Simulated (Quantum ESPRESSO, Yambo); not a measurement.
# Quasiparticle gap of TePb (Fm-3m) in Yambo, part 2 of 3

Aim: the G0W0 gap of TePb (Fm-3m) on PBE, step by step.

Quantum ESPRESSO 7.5 and Yambo 5.3.0; PBE and many-body steps on it, plane waves. Known limits of the many-body steps: not at the basis limit; model gap, bands may invert with spin-orbit coupling; no spin-orbit coupling; coarse k mesh.

So far. Step 2 (Ground state): The gap is direct, at (0.000, 0.000, -0.500). Step 3 (Bands along the symmetry lines): The gap is 0.738 eV, as in the run before at this level.

## (4) Empty states on the mesh, 4×4×4 mesh, 122 bands

Level of this step: DFT, PBE, plane waves, norm-conserving pseudopotentials (Quantum ESPRESSO).

The sums over transitions need many empty states on a uniform mesh; this step solves for them.

pw.in reads:

```
&control
  calculation = 'nscf'
  prefix = 'x'
  outdir = 'o'
  pseudo_dir = 'pseudo'
/
&system
  ibrav = 0
  nat = 2
  ntyp = 2
  ecutwfc = 88.0
  nbnd = 122
  force_symmorphic = .true.
/
&electrons
  conv_thr = 1e-9
  electron_maxstep = 80
  diago_full_acc = .true.
  diago_thr_init = 5e-6
/
ATOMIC_SPECIES
  Te 127.6 Te.upf
  Pb 207.2 Pb.upf
CELL_PARAMETERS angstrom
  -0.0000000000 3.2310000000 3.2310000000
  3.2310000000 0.0000000000 3.2310000000
  3.2310000000 3.2310000000 0.0000000000
ATOMIC_POSITIONS crystal
  Te 0.5000000000 0.5000000000 0.5000000000
  Pb 0.0000000000 0.0000000000 0.0000000000
K_POINTS automatic
  4 4 4 0 0 0
```

On the command line:

```bash
OMP_NUM_THREADS=1 mpirun -n 8 pw.x -nk 4 -in pw.in > pw.out
```

Log:

```text
[banner, memory and clock lines left out]
Program PWSCF v.7.5 starts

     Atomic positions and unit cell read from directory:
     o/x.save/

     Message from routine setup:
     using ibrav=0 with symmetry is DISCOURAGED, use correct ibrav instead

     bravais-lattice index     =            0
     lattice parameter (alat)  =       8.6348  a.u.
     unit-cell volume          =     455.2369 (a.u.)^3
     number of atoms/cell      =            2
     number of atomic types    =            2
     number of electrons       =        46.00
     number of Kohn-Sham states=          122
     kinetic-energy cutoff     =      88.0000  Ry
     charge density cutoff     =     352.0000  Ry
     Exchange-correlation= PBE
                           (   1   4   3   4   0   0   0)

     celldm(1)=   8.634771  celldm(2)=   0.000000  celldm(3)=   0.000000
     celldm(4)=   0.000000  celldm(5)=   0.000000  celldm(6)=   0.000000

     crystal axes: (cart. coord. in units of alat)
               a(1) = (  -0.000000   0.707107   0.707107 )
               a(2) = (   0.707107   0.000000   0.707107 )
               a(3) = (   0.707107   0.707107   0.000000 )

     reciprocal axes: (cart. coord. in units 2 pi/alat)
               b(1) = ( -0.707107  0.707107  0.707107 )
               b(2) = (  0.707107 -0.707107  0.707107 )
               b(3) = (  0.707107  0.707107 -0.707107 )
     Pseudo is Norm-conserving + core correction, Zval = 24.0
     Generated using ONCVPSP code by D. R. Hamann
     Using radial grid of 1294 points,  8 beta functions with:
     Pseudo is Norm-conserving + core correction, Zval = 22.0
     Generated using ONCVPSP code by D. R. Hamann
     Using radial grid of 1692 points,  7 beta functions with:
     Te               24.00   127.60000     Te( 1.00)
     Pb               22.00   207.20000     Pb( 1.00)

     48 Sym. Ops., with inversion, found

   Cartesian axes

     site n.     atom                  positions (alat units)
         1        Te     tau(   1) = (   0.7071068   0.7071068   0.7071068  )
         2        Pb     tau(   2) = (   0.0000000   0.0000000   0.0000000  )

     number of k points=     8
                       cart. coord. in units 2pi/alat
        k(    1) = (   0.0000000   0.0000000   0.0000000), wk =   0.0312500
        k(    2) = (   0.1767767   0.1767767  -0.1767767), wk =   0.2500000
        k(    3) = (  -0.3535534  -0.3535534   0.3535534), wk =   0.1250000
[...]
k(    7) = (  -0.7071068   0.0000000   0.0000000), wk =   0.0937500
        k(    8) = (  -0.7071068   0.3535534   0.0000000), wk =   0.1875000

     Dense  grid:    50701 G-vectors     FFT dimensions: (  54,  54,  54)

     The potential is recalculated from file :
     o/x.save/charge-density

     Starting wfcs are   26 randomized atomic wfcs +   96 random wfcs

     Band Structure Calculation

     End of band structure calculation

          k = 0.0000 0.0000 0.0000 (  6375 PWs)   bands (ev):

  -148.2927-129.0558 -98.3157 -98.3157 -98.3157 -70.7414 -70.7414 -70.7414
   -25.5802 -25.5802 -25.5751 -25.5751 -25.5751  -6.1430  -6.1430  -6.1347
    -6.1347  -6.1347  -1.4352   4.9817   9.2393   9.2393   9.2393  14.6642
    14.6642  14.6642  16.4103  16.4103  16.4103  17.9557  18.1886  18.6443
[...]
[... 4 further rows ...]
[...]
74.6256  75.8146

          k = 0.1768 0.1768-0.1768 (  6336 PWs)   bands (ev):

  -148.2927-129.0558 -98.3157 -98.3157 -98.3157 -70.7414 -70.7414 -70.7414
[...]
[... 4 further rows ...]
[...]
74.4367  76.1346

          k =-0.3536-0.3536 0.3536 (  6322 PWs)   bands (ev):

  -148.2927-129.0559 -98.3157 -98.3157 -98.3157 -70.7414 -70.7414 -70.7414
[...]
50.5798  50.7816  50.7900  51.1803  51.1803  53.0529  53.0529  53.1884
     [... 4 further rows ...]
    72.5589  73.1730  73.1730  73.9039  75.3660  75.3660  75.4146  76.2498
    76.8138  76.8140

          k = 0.3536 0.0000 0.0000 (  6374 PWs)   bands (ev):

     [... further k-points ...]

     highest occupied, lowest unoccupied level (ev):    10.5849   11.3227

     XML data file, pseudopotentials, collected wavefunctions
```

Elapsed: 12 s, on 8 MPI ranks of Arm Neoverse V1, shared host; peak memory 0.66 GiB; 96 s of CPU time.

This step gave:

| Item | Value |
| --- | --- |
| gap | 0.7378 eV |
| k of the valence top | 0, 0, -0.5 |
| k of the conduction bottom | 0, 0, -0.5 |
| least direct gap | 0.7378 eV |
| k points computed | 8 |
| lowest point of the top converged band, above the valence top | 63.8425 eV |

On this mesh the gap is 0.738 eV.

## (5) Conversion and set-up

This step: Yambo 5.3.0; conversion and set-up on PBE, plane waves, norm-conserving pseudopotentials.

The states are converted to the many-body program's format and the q mesh is built.

On the command line:

```bash
(cd o/x.save; p2y > p2y.log; mv SAVE ../..); yambo > setup.log
```

Log:

```text
 Yambo, version 5.3.0

 [02] CORE Variables Setup
 =========================

  [02.01] Unit cells
  ==================

  Cell kind             :  FCC
  Atoms in the cell     :  Te  Pb
  number of Te atoms    :  1
  number of Pb atoms    :  1

  List of atomic masses
  Mass of Te    :  127.6000
  Mass of Pb    :  207.2000

  List of atomic coordinates    : [cc]
  Te1       :  6.105705  6.105705  6.105705  order 1
  Pb1       :  0.000000  0.000000  0.000000  order 2

  Alat factors          :  6.105705  6.105705  6.105705 [a.u.]
  Direct lattice volume :  455.2369 [a.u.]
  Direct lattice vectors:  A[ 1 ]  A[ 2 ]  A[ 3 ]
   A[ 1 ]: -0.000000  1.000000  1.000000  [iru]
  -0.000000  6.105705  6.105705  [cc]
   A[ 2 ]:  1.000000  0.000000  1.000000  [iru]
   6.105705  0.000000  6.105705  [cc]
   A[ 3 ]:  1.000000  1.000000  0.000000  [iru]
   6.105705  6.105705  0.000000  [cc]

  Recip. lattice volume :  0.544882 [a.u.]
  Recip. lattice vectors:  B[ 1 ]  B[ 2 ]  B[ 3 ]
   B[ 1 ]: -0.500000  0.500000  0.500000  [iku]
  -0.514534  0.514534  0.514534  [cc]
   B[ 2 ]:  0.500000 -0.500000  0.500000  [iku]
   0.514534 -0.514534  0.514534  [cc]
   B[ 3 ]:  0.500000  0.500000 -0.500000  [iku]
   0.514534  0.514534 -0.514534  [cc]

  [02.02] Symmetries
  ==================

  Inversion symmetry    : yes
  Spatial inversion     : yes
  Inversion index       :  25
  K-space Time-reversal : no
  Magnetic symmetries   : no
  Group table correct   : yes
  Symmetries units      :  [cc]

   [S  1]:   1.0000     -0.27062E-16 -0.27062E-16 -0.27062E-16   1.0000      0.27062E-16  0.27062E-16  0.27062E-16   1.0000
   [S  2]:  -1.0000      0.27062E-16 -0.27062E-16  0.27062E-16  -1.0000      0.27062E-16 -0.27062E-16 -0.27062E-16   1.0000
   [S  3]:  -1.0000     -0.27062E-16  0.27062E-16  0.27062E-16   1.0000     -0.27062E-16 -0.27062E-16  0.27062E-16  -1.0000
[...]
[... 36 further rows ...]
   [S 47]: -0.27062E-16   1.0000      0.27062E-16  0.27062E-16 -0.27062E-16  -1.0000       1.0000      0.27062E-16 -0.27062E-16
   [S 48]: -0.27062E-16  -1.0000     -0.27062E-16  0.27062E-16  0.27062E-16   1.0000       1.0000     -0.27062E-16  0.27062E-16

  [02.03] Reciprocal space
  ========================

  nG shells         :   446
  nG charge         :   50701
  nG WFs            :   7611
  nC WFs            :   6375
  G-vecs. in first 44 shells:  [ Number ]
     1    9   15   27   51   59   65   89  113
    137   169   181   229   259   283   307   331   339
    387   411   459   531   537   561   609   645   701
[...]
1139  1211  1243  1291  1363  1411  1459  1471
  ...
  Shell energy in first 44 shells:  [ mHa ]
[...]
6751.00      6883.38      7412.87      7809.98      8471.85      8868.96      9001.34      9530.83      9927.95
[...]
Grid dimensions      :   4   4   4
  K lattice UC volume  :  0.008514 [a.u.]

  IBZ K-points                                      :   8
  BZ  K-points                                      :   64

  K/Q-points units:
  rlu = crystal or reduced units; cc = cartesian coordinates; iku = interal k-units

  K [1]          [rlu]:  0.000000  0.000000  0.000000
         WF components:   6375
  K [2]          [rlu]:  0.48139E-18  0.48139E-18  0.25000
         WF components:   6336
  K [3]          [rlu]: -0.96278E-18 -0.96278E-18 -0.50000
         WF components:   6322
  K [4]          [rlu]:  0.72382E-17  0.25000      0.25000
         WF components:   6374
  K [5]          [rlu]:  0.23959E-16  0.25000     -0.50000
         WF components:   6347
  [... 2 further k-points ...]
  K [8]          [rlu]:  0.250000 -0.500000 -0.250000
         WF components:   6352

  [02.05] Energies & Occupations
  ==============================

  [X] === General ===
  [X] Electronic Temperature                        :  0.000000  0.000000 [eV K]
  [X] Bosonic    Temperature                        :  0.000000  0.000000 [eV K]
  [X] Finite Temperature mode                       : no
  [X] El. density                                   :  0.68189E+24 [cm-3]
  [X] Fermi Level                                   :  10.58492 [eV]

  [X] === Gaps and Widths ===
  [X] Conduction Band Min                           :  0.737769 [eV]
  [X] Valence Band Max                              :  0.000000 [eV]
  [X] Filled Bands                                  :  23
  [X] Empty Bands                                   :   24  122
  [X] Direct Gap                                    :  0.737769 [eV]
  [X] Direct Gap localized at k                     :  3
  [X] Indirect Gap                                  :  0.737769 [eV]
  [X] Indirect Gap between kpts                     :  3  3
  [X] Last valence band width                       :  2.797112 [eV]
  [X] 1st conduction band width                     :  3.341498 [eV]

  E @ K [1]:  [eV]
  -158.8776 -139.6408 -108.9006 -108.9006 -108.9006  -81.3263  -81.3263  -81.3263
[...]
occ @ K [1]
[...]
E @ K [2]:  [eV]
[...]
occ @ K [2]
[...]
E @ K [3]:  [eV]
[...]
occ @ K [3]
[...]
E @ K [4]:  [eV]
[...]
occ @ K [4]
[...]
E @ K [5]:  [eV]
[...]
occ @ K [5]
[...]
[... 2 further k-points ...]
  E @ K [8]:  [eV]
[...]
occ @ K [8]
[...]
0.000000  0.000000  0.000000  0.000000  0.000000  0.000000  0.000000  0.000000
   0.000000  0.000000  0.000000  0.000000  0.000000  0.000000  0.000000  0.000000

 [03] Transferred momenta grid and indexing
 ==========================================

 IBZ Q-points                                      :   8
 BZ  Q-points                                      :   64

 K/Q-points units:
 rlu = crystal or reduced units; cc = cartesian coordinates; iku = interal k-units

 Q [1]          [rlu]:  0.000000  0.000000  0.000000
 Q [2]          [rlu]:  0.12654E-17  0.12654E-17  0.25000
 Q [3]          [rlu]: -0.25308E-17 -0.25308E-17 -0.50000
[...]
Q [7]          [rlu]: -0.14476E-16 -0.50000     -0.50000
 Q [8]          [rlu]:  0.250000 -0.500000 -0.250000

  [03.01] X indexes
  =================

   [03.01.01] Sigma indexes
   ========================

 [06] Game Over & Game summary
```

(Part 2 of 3 ends here.)

[Paths, hosts, dates, memory and timing lines, banners, echoed tables and standing remarks are left out of the program output.]

[Logs are printed without paths, hosts, clocks, repeated set-up lines and the standing remarks that a program may print on its own settings, such as how far it seeks lower states.]

[Runs of the session that timed out or met a known fault of the program may be left out.]

[Hosts, paths, dates, database ids (printed as entryN), source tags and the programs' standing remarks are cut or masked in the printed files.]
